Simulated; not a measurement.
# Y_Sn (0) in a 56-atom cell of Sr2SnO4 (I4/mmm)

Wanted: the geometry of Y_Sn at charge 0 in Sr2SnO4 (I4/mmm), and the states that it brings. We take a cell of 56 host atoms with 1 Sn taken out and 1 Y put in.

Main program and level: unnamed code; plane-wave PAW DFT, PBEsol; relaxation and single points of a defect supercell.

### 1. The starting structure

The cell holds 56 atoms: 16 Sr, 7 Sn, 32 O and 1 Y. Its edges and angles: a = 8.118 Å, b = 8.118 Å, c = 12.521 Å, α = 90.0°, β = 90.0°, γ = 90.0°. It derives from Sr2SnO4 (space group I4/mmm). Nearest the centre at fractional (0.250, 0.750, 0.500): Y20 at 0.00 Å, O12 at 2.03 Å, O26 at 2.03 Å, O27 at 2.03 Å, O55 at 2.03 Å, O22 at 2.06 Å, O24 at 2.06 Å, Sr31 at 3.40 Å.

Coordinates:

```xyz
56
Lattice="8.1179 0.0000 0.0000 0.0000 8.1179 0.0000 0.0000 0.0000 12.5207" Properties=species:S:1:pos:R:3 pbc="T T T"
Sr    0.0000    0.0000    8.0886
Sr    2.0295    2.0295    1.8283
Sr    0.0000    0.0000    4.4321
Sr    2.0295    2.0295   10.6924
Sn    0.0000    0.0000    0.0000
Sn    2.0295    2.0295    6.2603
O     0.0000    0.0000   10.4600
O     2.0295    2.0295    4.1997
O     0.0000    0.0000    2.0607
O     2.0295    2.0295    8.3210
O     0.0000    2.0295    0.0000
O     2.0295    0.0000    6.2603
O     0.0000    2.0295    6.2603
O     2.0295    0.0000    0.0000
Sr    0.0000    4.0589    8.0886
Sr    2.0295    6.0884    1.8283
Sr    0.0000    4.0589    4.4321
Sr    2.0295    6.0884   10.6924
Sn    0.0000    4.0589    0.0000
Y     2.0295    6.0884    6.2603
O     0.0000    4.0589   10.4600
O     2.0295    6.0884    4.1997
O     0.0000    4.0589    2.0607
O     2.0295    6.0884    8.3210
O     0.0000    6.0884    0.0000
O     2.0295    4.0589    6.2603
O     0.0000    6.0884    6.2603
O     2.0295    4.0589    0.0000
Sr    4.0589    0.0000    8.0886
Sr    6.0884    2.0295    1.8283
Sr    4.0589    0.0000    4.4321
Sr    6.0884    2.0295   10.6924
Sn    4.0589    0.0000    0.0000
Sn    6.0884    2.0295    6.2603
O     4.0589    0.0000   10.4600
O     6.0884    2.0295    4.1997
O     4.0589    0.0000    2.0607
O     6.0884    2.0295    8.3210
O     4.0589    2.0295    0.0000
O     6.0884    0.0000    6.2603
O     4.0589    2.0295    6.2603
O     6.0884    0.0000    0.0000
Sr    4.0589    4.0589    8.0886
Sr    6.0884    6.0884    1.8283
Sr    4.0589    4.0589    4.4321
Sr    6.0884    6.0884   10.6924
Sn    4.0589    4.0589    0.0000
Sn    6.0884    6.0884    6.2603
O     4.0589    4.0589   10.4600
O     6.0884    6.0884    4.1997
O     4.0589    4.0589    2.0607
O     6.0884    6.0884    8.3210
O     4.0589    6.0884    0.0000
O     6.0884    4.0589    6.2603
O     4.0589    6.0884    6.2603
O     6.0884    4.0589    0.0000
```

Screening for the image-charge correction: ε∞ = (3.97, 3.97, 4.06), ε0 = (40.36, 40.36, 12.61), computed on the host (DFPT, PBEsol).

The cell's shortest repeat is 8.1 Å.

The total moment is held at 1 μB.

### 2. Relaxing the atoms, PBEsol

Random displacements of about 0.05 Å break the site symmetry at the start, so that the relaxation can reach a distorted minimum if there is one. Forces are taken at one point at (¼, ¼, ¼). The electron count is odd, so at least one spin is unpaired; this run locks the moment at 1 μB.

The input, q0_M1.relax/input.yaml:

```yaml
crystal:
  lattice:
    - [4.0589347, 0.0, 0.0]
    - [0.0, 4.0589347, 0.0]
    - [0.0, 0.0, 12.52065784]
  atoms:
    - { symbol: Sr, position: [0.0, 0.0, 0.6460198] }
    - { symbol: Sr, position: [0.5, 0.5, 0.1460198] }
    - { symbol: Sr, position: [0.0, 0.0, 0.3539802] }
    - { symbol: Sr, position: [0.5, 0.5, 0.8539802] }
    - { symbol: Sn, position: [0.0, 0.0, 0.0] }
    - { symbol: Sn, position: [0.5, 0.5, 0.5] }
    - { symbol: O, position: [0.0, 0.0, 0.83541901] }
    - { symbol: O, position: [0.5, 0.5, 0.33541901] }
    - { symbol: O, position: [0.0, 0.0, 0.16458099] }
    - { symbol: O, position: [0.5, 0.5, 0.66458099] }
    - { symbol: O, position: [0.0, 0.5, 0.0] }
    - { symbol: O, position: [0.5, 0.0, 0.5] }
    - { symbol: O, position: [0.0, 0.5, 0.5] }
    - { symbol: O, position: [0.5, 0.0, 0.0] }
  supercell: [2, 2, 1]
  defects: [{ substitution: { at: 19, symbol: "Y" } }]
basis:
  ecutwfc: 420
  xc_grid: 2
hamiltonian:
  xc: pbesol
kpoints:
  mp_grid: { grid: [1, 1, 1], shift: [0.25, 0.25, 0.25] }
magnetization:
  spin_polarized: true
  initial_magnetization: 1
  spin_locking: { lock_magnetization: hard }
scf:
  occupations: { method: fixed }
  max_iter: 100
output:
  forces: true
  charged_corrections:
    epsilon: [3.97, 3.97, 4.06]
    static_epsilon: [40.36, 40.36, 12.61]
relax:
  f_tol: 0.02
  max_steps: 80
  random_displacement: { amplitude: 0.05, seed: 7983 }
checkpoint:
  write: "../q0_M1.relax.run"
  compress: false
  write_wavefunctions: true
  write_every: 100000
```

Run with:

```bash
dft run input.yaml --threads 4 --pin off --max-ram 6594MiB --backend cpu --events-out ev --progress --plain --runs-dir out
```

Numbers of over 12 decimals in the logs are rounded to 6 here.

The program printed:

```text
[... repeated set-up lines and file paths are left out, and long positions are rounded to six places ...]
Engine: dft, aarch64-unknown-linux-gnu
Pseudopotentials: kind: paw
Pseudopotential: Sr, paw, valence charge 10, recommended cutoff 420 eV (normal), Sr.paw
Pseudopotential: Sn, paw, valence charge 14, recommended cutoff 420 eV (normal), Sn.paw
Pseudopotential: O, paw, valence charge 6, recommended cutoff 420 eV (normal), O.paw
Pseudopotential: Y, paw, valence charge 11, recommended cutoff 420 eV (normal), Y.paw
Functional definition: PBEsol
  exchange = pbesol_x
  correlation = pbesol_c
Crystal: 56 atoms, lattice volume = 825.109 Å³
Basis set: ecut = 420 eV, 16097 PW (Γ), exchange–correlation on 120×120×180 points (8 copies of the dense FFT grid, shifted against one another)
Bands: 287, of which v1, the nominal top of the filled ones, is band 231 counted from 1 (230 counted from 0)
Symmetry: 1 space group operations
k-points: 1
Non-local potential: Sr, projectors of the file, l = 0: 3, l = 1: 2, l = 2: 2
Non-local potential: Sn, projectors of the file, l = 0: 2, l = 1: 2, l = 2: 2, l = 3: 2
Non-local potential: O, projectors of the file, l = 0: 2, l = 1: 2, l = 2: 1
Non-local potential: Y, projectors of the file, l = 0: 3, l = 1: 2, l = 2: 2, l = 3: 1
PAW form: soft (Blöchl's): semilocal exchange-correlation on the pseudo side does not see the compensation charge
PAW frozen core: Sr, regenerated for the run's functional, and the local potential with it (the file was generated under x = pbe(κ = 0.804, μ = 0.219515), c = pbe(β = 0.066725))
PAW frozen core: Sn, regenerated for the run's functional, and the local potential with it (the file was generated under x = pbe(κ = 0.804, μ = 0.219515), c = pbe(β = 0.066725))
PAW frozen core: O, regenerated for the run's functional, and the local potential with it (the file was generated under x = pbe(κ = 0.804, μ = 0.219515), c = pbe(β = 0.066725))
PAW frozen core: Y, regenerated for the run's functional, and the local potential with it (the file was generated under x = pbe(κ = 0.804, μ = 0.219515), c = pbe(β = 0.066725))
PAW one-centre angular grid: Sr, 110 points (default); XC on 64 Gauss nodes
PAW one-centre angular grid: Sn, 590 points (default); XC on 64 Gauss nodes
PAW one-centre angular grid: O, 110 points (default); XC on 64 Gauss nodes
PAW one-centre angular grid: Y, 590 points (default); XC on 64 Gauss nodes
Initial density: superposition of atomic densities (chi_scale 0.1, normalization cell, long waves kept (reshape's long-wave potential 0.26 eV rms))
Starting moments: Σ|m| = 1 μB on 56 of 56 sites
Initial wavefunctions: pseudopotential atomic-orbital guess
Functional: x = pbesol(κ = 0.804, μ = 0.123457), c = pbesol(β = 0.046)
SCF iter   1: F=—  HF=-119341.150874 eV  |F-HF|=—  |Δ(HF+E_count)|=         —  Δρ=3.74e-2 (↑3.45e-2 ↓3.74e-2)  dr2=7.13e1  dr2_m=1.50e-1  M=1.000 μB ∫|m|=1.084 μB  β_m=0.30  ethr=3.10e-3  ⟨swp⟩=6.0  Hψ=1870  notcnv=0  defer=106
preconditioner: auto → Resta (q_TF=auto, 2.476 Å⁻¹)  ε∞=3.7  [insulator: Δε(μ)=0.397 eV  Ē_g=16.136 eV  n_scr=204 (ndim 8)  ℏωp=26.7 eV  f_vac=0.000  ε∞_Penn≈3.7]
spin=Collinear: Resta preconditioning applied to the charge; magnetization (m = ρ↑ − ρ↓) channel mixes plain (no charge-response kernel on spin).
SCF iter   2: F=—  HF=-119328.994322 eV  |F-HF|=—  |Δ(HF+E_count)|=    1.22e1  Δρ=2.22e-2 (↑2.02e-2 ↓2.22e-2)  dr2=2.41e1  dr2_m=9.54e-2  M=1.000 μB ∫|m|=1.080 μB  β_m=0.47  ethr=3.10e-3  ⟨swp⟩=3.5  Hψ=816  notcnv=0  defer=108
SCF iter   3: F=—  HF=-119323.543451 eV  |F-HF|=—  |Δ(HF+E_count)|=    5.45e0  Δρ=2.01e-2 (↑1.08e-2 ↓2.01e-2)  dr2=7.19e0  dr2_m=5.16e-1  M=1.000 μB ∫|m|=1.198 μB  β_m=0.48  ethr=3.10e-3  ⟨swp⟩=3.0  Hψ=1218  notcnv=0  defer=107
SCF iter   4: F=—  HF=-119322.774198 eV  |F-HF|=—  |Δ(HF+E_count)|=   7.69e-1  Δρ=1.37e-2 (↑7.87e-3 ↓1.37e-2)  dr2=4.17e0  dr2_m=1.49e-1  M=1.000 μB ∫|m|=1.170 μB  β_m=0.43  ethr=1.56e-3  ⟨swp⟩=2.5  Hψ=878  notcnv=0  defer=109
SCF iter   5: F=—  HF=-119322.483665 eV  |F-HF|=—  |Δ(HF+E_count)|=   2.91e-1  Δρ=1.24e-2 (↑3.55e-3 ↓1.24e-2)  dr2=1.82e0  dr2_m=2.75e-1  M=1.000 μB ∫|m|=1.220 μB  β_m=0.42  ethr=9.06e-4  ⟨swp⟩=3.0  Hψ=812  notcnv=0  defer=109
SCF iter   6: F=—  HF=-119322.382378 eV  |F-HF|=—  |Δ(HF+E_count)|=   1.01e-1  Δρ=8.77e-3 (↑1.93e-3 ↓8.77e-3)  dr2=9.08e-1  dr2_m=1.45e-1  M=1.000 μB ∫|m|=1.193 μB  β_m=0.58  ethr=3.95e-4  ⟨swp⟩=2.0  Hψ=632  notcnv=0  defer=109
SCF iter   7: F=—  HF=-119322.358267 eV  |F-HF|=—  |Δ(HF+E_count)|=   2.41e-2  Δρ=4.26e-3 (↑1.41e-3 ↓4.26e-3)  dr2=3.11e-1  dr2_m=2.51e-2  M=1.000 μB ∫|m|=1.140 μB  β_m=0.47  ethr=1.97e-4  ⟨swp⟩=2.5  Hψ=761  notcnv=0  defer=109
SCF iter   8: F=—  HF=-119322.383512 eV  |F-HF|=—  |Δ(HF+E_count)|=   2.52e-2  Δρ=1.22e-2 (↑7.14e-4 ↓1.22e-2)  dr2=1.75e0  dr2_m=2.73e-1  M=1.000 μB ∫|m|=1.181 μB  β_m=0.40  ethr=6.74e-5  ⟨swp⟩=2.5  Hψ=739  notcnv=0  defer=109  recentre
SCF iter   9: F=—  HF=-119322.345172 eV  |F-HF|=—  |Δ(HF+E_count)|=   3.83e-2  Δρ=2.94e-3 (↑7.39e-4 ↓2.94e-3)  dr2=1.23e-1  dr2_m=1.51e-2  M=1.000 μB ∫|m|=1.141 μB  β_m=0.42  ethr=6.74e-5  ⟨swp⟩=2.5  Hψ=660  notcnv=0  defer=107
SCF iter  10: F=—  HF=-119322.347157 eV  |F-HF|=—  |Δ(HF+E_count)|=   1.99e-3  Δρ=3.27e-3 (↑4.16e-4 ↓3.27e-3)  dr2=1.44e-1  dr2_m=1.95e-2  M=1.000 μB ∫|m|=1.143 μB  β_m=0.33  ethr=2.68e-5  ⟨swp⟩=2.5  Hψ=585  notcnv=0  defer=109
SCF iter  11: F=—  HF=-119322.344376 eV  |F-HF|=—  |Δ(HF+E_count)|=   2.78e-3  Δρ=3.16e-3 (↑2.28e-4 ↓3.16e-3)  dr2=1.19e-1  dr2_m=1.86e-2  M=1.000 μB ∫|m|=1.142 μB  β_m=0.39  ethr=2.68e-5  ⟨swp⟩=1.5  Hψ=475  notcnv=0  defer=109
SCF iter  12: F=—  HF=-119322.340032 eV  |F-HF|=—  |Δ(HF+E_count)|=   4.34e-3  Δρ=1.93e-3 (↑1.30e-4 ↓1.93e-3)  dr2=4.42e-2  dr2_m=7.12e-3  M=1.000 μB ∫|m|=1.131 μB  β_m=0.35  ethr=2.58e-5  ⟨swp⟩=2.0  Hψ=476  notcnv=0  defer=108
SCF iter  13: F=—  HF=-119322.339034 eV  |F-HF|=—  |Δ(HF+E_count)|=   9.98e-4  Δρ=1.57e-3 (↑1.56e-4 ↓1.57e-3)  dr2=3.00e-2  dr2_m=4.69e-3  M=1.000 μB ∫|m|=1.131 μB  β_m=0.41  ethr=9.59e-6  ⟨swp⟩=1.5  Hψ=554  notcnv=0  defer=109
SCF iter  14: F=—  HF=-119322.350332 eV  |F-HF|=—  |Δ(HF+E_count)|=   1.13e-2  Δρ=1.11e-2 (↑1.81e-4 ↓1.11e-2)  dr2=1.41e0  dr2_m=2.30e-1  M=1.000 μB ∫|m|=1.181 μB  β_m=0.33  ethr=6.52e-6  ⟨swp⟩=2.0  Hψ=549  notcnv=0  defer=109  recentre
SCF iter  15: F=—  HF=-119322.339899 eV  |F-HF|=—  |Δ(HF+E_count)|=   1.04e-2  Δρ=1.81e-3 (↑9.92e-5 ↓1.81e-3)  dr2=3.70e-2  dr2_m=6.11e-3  M=1.000 μB ∫|m|=1.133 μB  β_m=0.28  ethr=6.52e-6  ⟨swp⟩=2.0  Hψ=549  notcnv=0  defer=109
[...]
relax step   7: F+E_penalty+E_count = -119324.60901636 eV  Δ(F+E_penalty+E_count) = -3.436e-2 eV  max|allowed force component| = 2.836e-2 eV/Å  Δτ_max = 0.1202 Å  (12 SCF iters, dr2 threshold 7.76e-7 eV, accepted)
SCF iter   1: F=—  HF=-119324.611074 eV  |F-HF|=—  |Δ(HF+E_count)|=         —  Δρ=9.51e-4 (↑6.15e-4 ↓9.51e-4)  dr2=1.27e-2  dr2_m=9.22e-4  M=1.000 μB ∫|m|=1.139 μB  β_m=0.30  ethr=2.26e-5  ⟨swp⟩=5.5  Hψ=1144  notcnv=0  defer=109
SCF iter   2: F=—  HF=-119324.610914 eV  |F-HF|=—  |Δ(HF+E_count)|=   1.60e-4  Δρ=9.20e-4 (↑4.48e-4 ↓9.20e-4)  dr2=1.16e-2  dr2_m=9.48e-4  M=1.000 μB ∫|m|=1.141 μB  β_m=0.27  ethr=2.76e-6  ⟨swp⟩=2.0  Hψ=675  notcnv=0  defer=109
SCF iter   3: F=—  HF=-119324.610327 eV  |F-HF|=—  |Δ(HF+E_count)|=   5.88e-4  Δρ=4.87e-4 (↑3.52e-4 ↓4.87e-4)  dr2=3.47e-3  dr2_m=2.11e-4  M=1.000 μB ∫|m|=1.140 μB  β_m=0.24  ethr=2.51e-6  ⟨swp⟩=2.0  Hψ=566  notcnv=0  defer=109
SCF iter   4: F=—  HF=-119324.610102 eV  |F-HF|=—  |Δ(HF+E_count)|=   2.24e-4  Δρ=2.45e-4 (↑2.06e-4 ↓2.45e-4)  dr2=1.04e-3  dr2_m=3.24e-5  M=1.000 μB ∫|m|=1.140 μB  β_m=0.29  ethr=7.53e-7  ⟨swp⟩=1.5  Hψ=471  notcnv=0  defer=109
SCF iter   5: F=—  HF=-119324.610059 eV  |F-HF|=—  |Δ(HF+E_count)|=   4.31e-5  Δρ=6.26e-5 (↑5.34e-5 ↓6.26e-5)  dr2=1.00e-4  dr2_m=2.61e-6  M=1.000 μB ∫|m|=1.140 μB  β_m=0.34  ethr=2.25e-7  ⟨swp⟩=2.0  Hψ=725  notcnv=0  defer=104
SCF iter   6: F=—  HF=-119324.610066 eV  |F-HF|=—  |Δ(HF+E_count)|=   7.31e-6  Δρ=3.80e-5 (↑2.83e-5 ↓3.80e-5)  dr2=3.04e-5  dr2_m=1.22e-6  M=1.000 μB ∫|m|=1.140 μB  β_m=0.42  ethr=2.18e-8  ⟨swp⟩=2.0  Hψ=749  notcnv=0  defer=104
SCF iter   7: F=—  HF=-119324.610993 eV  |F-HF|=—  |Δ(HF+E_count)|=   9.26e-4  Δρ=4.06e-5 (↑1.33e-5 ↓4.06e-5)  dr2=2.53e-5  dr2_m=2.20e-6  M=1.000 μB ∫|m|=1.140 μB  β_m=0.35  ethr=6.59e-9  ⟨swp⟩=2.0  Hψ=720  notcnv=0  defer=104
SCF iter   8: F=—  HF=-119324.610992 eV  |F-HF|=—  |Δ(HF+E_count)|=   8.52e-7  Δρ=9.10e-6 (↑6.51e-6 ↓9.10e-6)  dr2=1.36e-6  dr2_m=7.32e-8  M=1.000 μB ∫|m|=1.140 μB  β_m=0.39  ethr=5.50e-9  ⟨swp⟩=2.0  Hψ=578  notcnv=0  defer=104
SCF iter   9: F=—  HF=-119324.610992 eV  |F-HF|=—  |Δ(HF+E_count)|=   3.59e-7  Δρ=5.71e-6 (↑4.41e-6 ↓5.71e-6)  dr2=5.20e-7  dr2_m=2.93e-8  M=1.000 μB ∫|m|=1.140 μB  β_m=0.49  ethr=2.95e-10  ⟨swp⟩=2.0  Hψ=631  notcnv=0  defer=104
SCF iter  10: F=—  HF=-119324.610993 eV  |F-HF|=—  |Δ(HF+E_count)|=   2.33e-7  Δρ=4.15e-6 (↑2.60e-6 ↓4.15e-6)  dr2=2.99e-7  dr2_m=1.45e-8  M=1.000 μB ∫|m|=1.140 μB  β_m=0.47  ethr=1.13e-10  ⟨swp⟩=2.0  Hψ=635  notcnv=0  defer=104
SCF iter  11: F=—  HF=-119324.610993 eV  |F-HF|=—  |Δ(HF+E_count)|=   7.79e-8  Δρ=3.10e-6 (↑9.10e-7 ↓3.10e-6)  dr2=1.49e-7  dr2_m=1.39e-8  M=1.000 μB ∫|m|=1.140 μB  β_m=0.41  ethr=6.48e-11  ⟨swp⟩=2.0  Hψ=664  notcnv=0  defer=104
iter 12 did not close the SCF: its close was put off for a magnetic moment that had not settled (scf_convergence_deferred on its scf_iter line)
SCF iter  12: F=-119324.610993 eV  HF=-119324.610993 eV  |F-HF|=1.34e-9  |Δ(HF+E_count)|=   4.73e-9  Δρ=8.63e-7 (↑5.52e-7 ↓8.63e-7)  dr2=1.33e-8  dr2_m=7.82e-10  M=1.000 μB ∫|m|=1.140 μB  β_m=0.47  ethr=2.17e-11  ⟨swp⟩=3.0  Hψ=1237  notcnv=0
SCF iter  13: F=-119324.610993 eV  HF=-119324.610993 eV  |F-HF|=1.03e-9  |Δ(HF+E_count)|=   2.82e-9  Δρ=3.42e-7 (↑2.78e-7 ↓3.42e-7)  dr2=3.26e-9  dr2_m=5.12e-11  M=1.000 μB ∫|m|=1.140 μB  ethr=2.88e-12  ⟨swp⟩=1.0  Hψ=1217  notcnv=0
SCF 8 converged in 13 iterations: F = -119324.610993 eV  dr2 = 3.26e-9
relax step   8: F+E_penalty+E_count = -119324.61099266 eV  Δ(F+E_penalty+E_count) = -1.976e-3 eV  max|allowed force component| = 1.008e-2 eV/Å  Δτ_max = 0.0219 Å  (13 SCF iters, accepted)
NSCF: frozen V_eff on 1 k-points
the band table was solved once a step of the walk had ended and its energy, with any forces and stress, was formed, with the checks that follow a solve (2787 applications of the Hamiltonian). They found nothing against the state; [...]
SCF converged after 13 iterations
Stability checked in part: among states of this total moment the steps that led to this state did not find it unstable. No probe was made; neither looks for a lower state of another moment (fixed_total_moment; see scf.lower_state_search)
Magnetization: 1.0000 μB (231.0000 up, 230.0000 down)
Absolute magnetization: 1.1395 μB (∫|ρ↑−ρ↓|, with the PAW one-centre terms)
Spin contamination: 0.0022 ħ² per cell (⟨S²⟩ above its minimum at these occupations)
Per-site moments (μB) at R_I (Å): [(-0.00053871, 0.988315), (-6.497893128265222e-5, 0.982267), (-0.000230903, 0.991132), [... 53 left out ...]
Free energy (F): -119324.610993 eV
Harris-Foulkes:  -119324.610993 eV  (|F-HF|=1.03e-9)
Internal energy: -119324.610993 eV  (E = F + TS)
E sigma→0 (E₀):  -119324.610993 eV
Fermi energy:    8.222888 (↑ 8.160165, ↓ 8.222888) eV
--- Per-component energies (eV) ---
  E_band       = -1464.652034
  E_kinetic    = 11206.946930
  E_local      = -28986.924456  (includes V_loc(G=0)·N_el)
  E_nonlocal   = 4662.593014
  E_hartree    = 11302.775075
  E_xc         = -7924.836617
  E_vxc        = -6487.096070  (∫ρ·V_xc dr)
  E_paw        = -78493.538828  (= ΣΔE_a)
  E_vpaw       = -4465.799421  (= ΣTr[D̂ρ^β])
  E_aug_tail   = 0.077905  (compensation charges beyond the density's cutoff)
  E_ewald      = -31097.125438
  E_core_change = 5.421423  (= ΣΔE_core)
  E_smearing   = -0.000000  (= −TS)
  E_closure    = -0.000000  (closes the sum)
  Σ components = -119324.610993   (vs F -119324.610993, Δ=0.00e0)
--- Forces (eV/Å), atoms counted from 1 ---
  atom   1  Sr     0.00536998    -0.00025382     0.00157497
  atom   2  Sr     0.00003892    -0.00170530     0.00328466
  atom   3  Sr     0.00123736     0.00322895     0.00194862
  [... 8 atoms left out ...]
  atom  12  O      0.00428977     0.00335291     0.00024904
  [... 4 atoms left out ...]
  atom  17  Sr     0.00173905    -0.00099857     0.00445882
  [... 2 atoms left out ...]
  atom  20  Y      0.00016827    -0.00025242     0.00014220
  [... 1 atom left out ...]
  atom  22  O      0.00020337    -0.00145870    -0.00968934
  [... 1 atom left out ...]
  atom  24  O     -0.00135020     0.00209603     0.00939044
  [... 1 atom left out ...]
  atom  26  O     -0.00326119    -0.00011727    -0.00088513
  atom  27  O     -0.00434122    -0.00528993    -0.00054131
  [... 3 atoms left out ...]
  atom  31  Sr     0.00059492     0.00110822     0.00148342
  [... 23 atoms left out ...]
  atom  55  O      0.00056284     0.00426453     0.00204329
  [... 1 atom left out ...]
  max |Σ_I F_I| component: 2.49e-5 eV/Å
--- Band table (eV) ---
  k-point 0 ↑: bands = ["-30.2772", "-23.8470", "-23.8270", "-23.8095", [... 279 left out ...] "16.6178", "16.6950", "16.7200", "16.7885"]
  k-point 0 ↓: bands = ["-30.2707", "-23.8469", "-23.8269", "-23.8094", [... 279 left out ...] "16.6217", "16.7010", "16.7283", "16.7920"]
--- Relaxed structure (8 steps of the walk, 8 accepted, 0 SCFs on fresh bases) ---
  F+E_penalty+E_count = -119324.61099266 eV   max|allowed force component| = 1.008e-2 eV/Å
  atoms:
    - { symbol: Sr, position: [-0.003342, -0.014166, 0.650234] }
    - { symbol: Sr, position: [0.262717, 0.250422, 0.146193] }
    - { symbol: Sr, position: [-0.002492, 0.022337, 0.350169] }
    [... 8 atoms left out ...]
    - { symbol: O, position: [0.281021, 0.009111, 0.500112] }
    [... 4 atoms left out ...]
    - { symbol: Sr, position: [-0.001125, 0.486969, 0.351771] }
    [... 2 atoms left out ...]
    - { symbol: Y, position: [0.249532, 0.750172, 0.499912] }
    [... 1 atom left out ...]
    - { symbol: O, position: [0.304461, 0.750703, 0.326353] }
    [... 1 atom left out ...]
    - { symbol: O, position: [0.194762, 0.749637, 0.673498] }
    [... 1 atom left out ...]
    - { symbol: O, position: [0.217896, 0.491235, 0.499773] }
    - { symbol: O, position: [-0.010608, 0.778283, 0.466395] }
    [... 3 atoms left out ...]
    - { symbol: Sr, position: [0.500680, -0.002040, 0.350579] }
    [... 23 atoms left out ...]
    - { symbol: O, position: [0.509664, 0.722099, 0.533437] }
    [... 1 atom left out ...]
```

Run time: 6 min. Hardware: 4 threads of Arm Neoverse V2, shared host; peak memory 2.7 GiB; 23 min of CPU time.

Relaxation path:

```csv
step,energy less that of the first step (eV),largest force component (eV/Å)
1,0.0000,4.4043
2,-0.6894,1.1505
3,-1.3299,0.2515
4,-1.5111,0.3670
5,-1.8675,0.2864
6,-2.2352,0.0893
7,-2.2696,0.0284
8,-2.2716,0.0101
```

The atoms that moved most (Å, from the sites as typed, ahead of the random displacement, the mean shift of all atoms taken out):

```csv
atom,dx,dy,dz,length
O27,-0.082,0.228,-0.420,0.485
O55,0.082,-0.228,0.420,0.485
O22,0.446,0.004,-0.113,0.460
O24,-0.445,-0.005,0.113,0.459
O52,0.378,0.005,0.001,0.378
O50,-0.377,-0.004,0.000,0.377
O13,-0.016,-0.250,0.281,0.376
O41,0.015,0.249,-0.281,0.376
```

The largest force component ends at 0.0101 eV/Å, within the tolerance of 0.02 eV/Å. The energy fell by 2.27 eV, counted from the randomly displaced start.

Neighbours of Y20 at the end:

```
atom  distance (Å)
 O12         2.118
 O26         2.118
 O55         2.165
 O27         2.165
 O22         2.218
 O24         2.218
 Sr1         3.379
Sr45         3.379
Sr31         3.420
Sr15         3.421
```

(Continued in part 2 of 2.)

[Logs are printed without paths, hosts, clocks, repeated set-up lines and the standing remarks that a program may print on its own settings, such as how far it seeks lower states.]

[Hosts, paths, dates, database ids (printed as entryN), source tags and the programs' standing remarks are cut or masked in the printed files.]

[A defect's name tells the site on which it was built; relaxed atoms can leave that site.]

[For some hosts the program warned that the k-mesh of the response run may be too coarse for force constants and the static dielectric constant; such warnings are not shown here.]
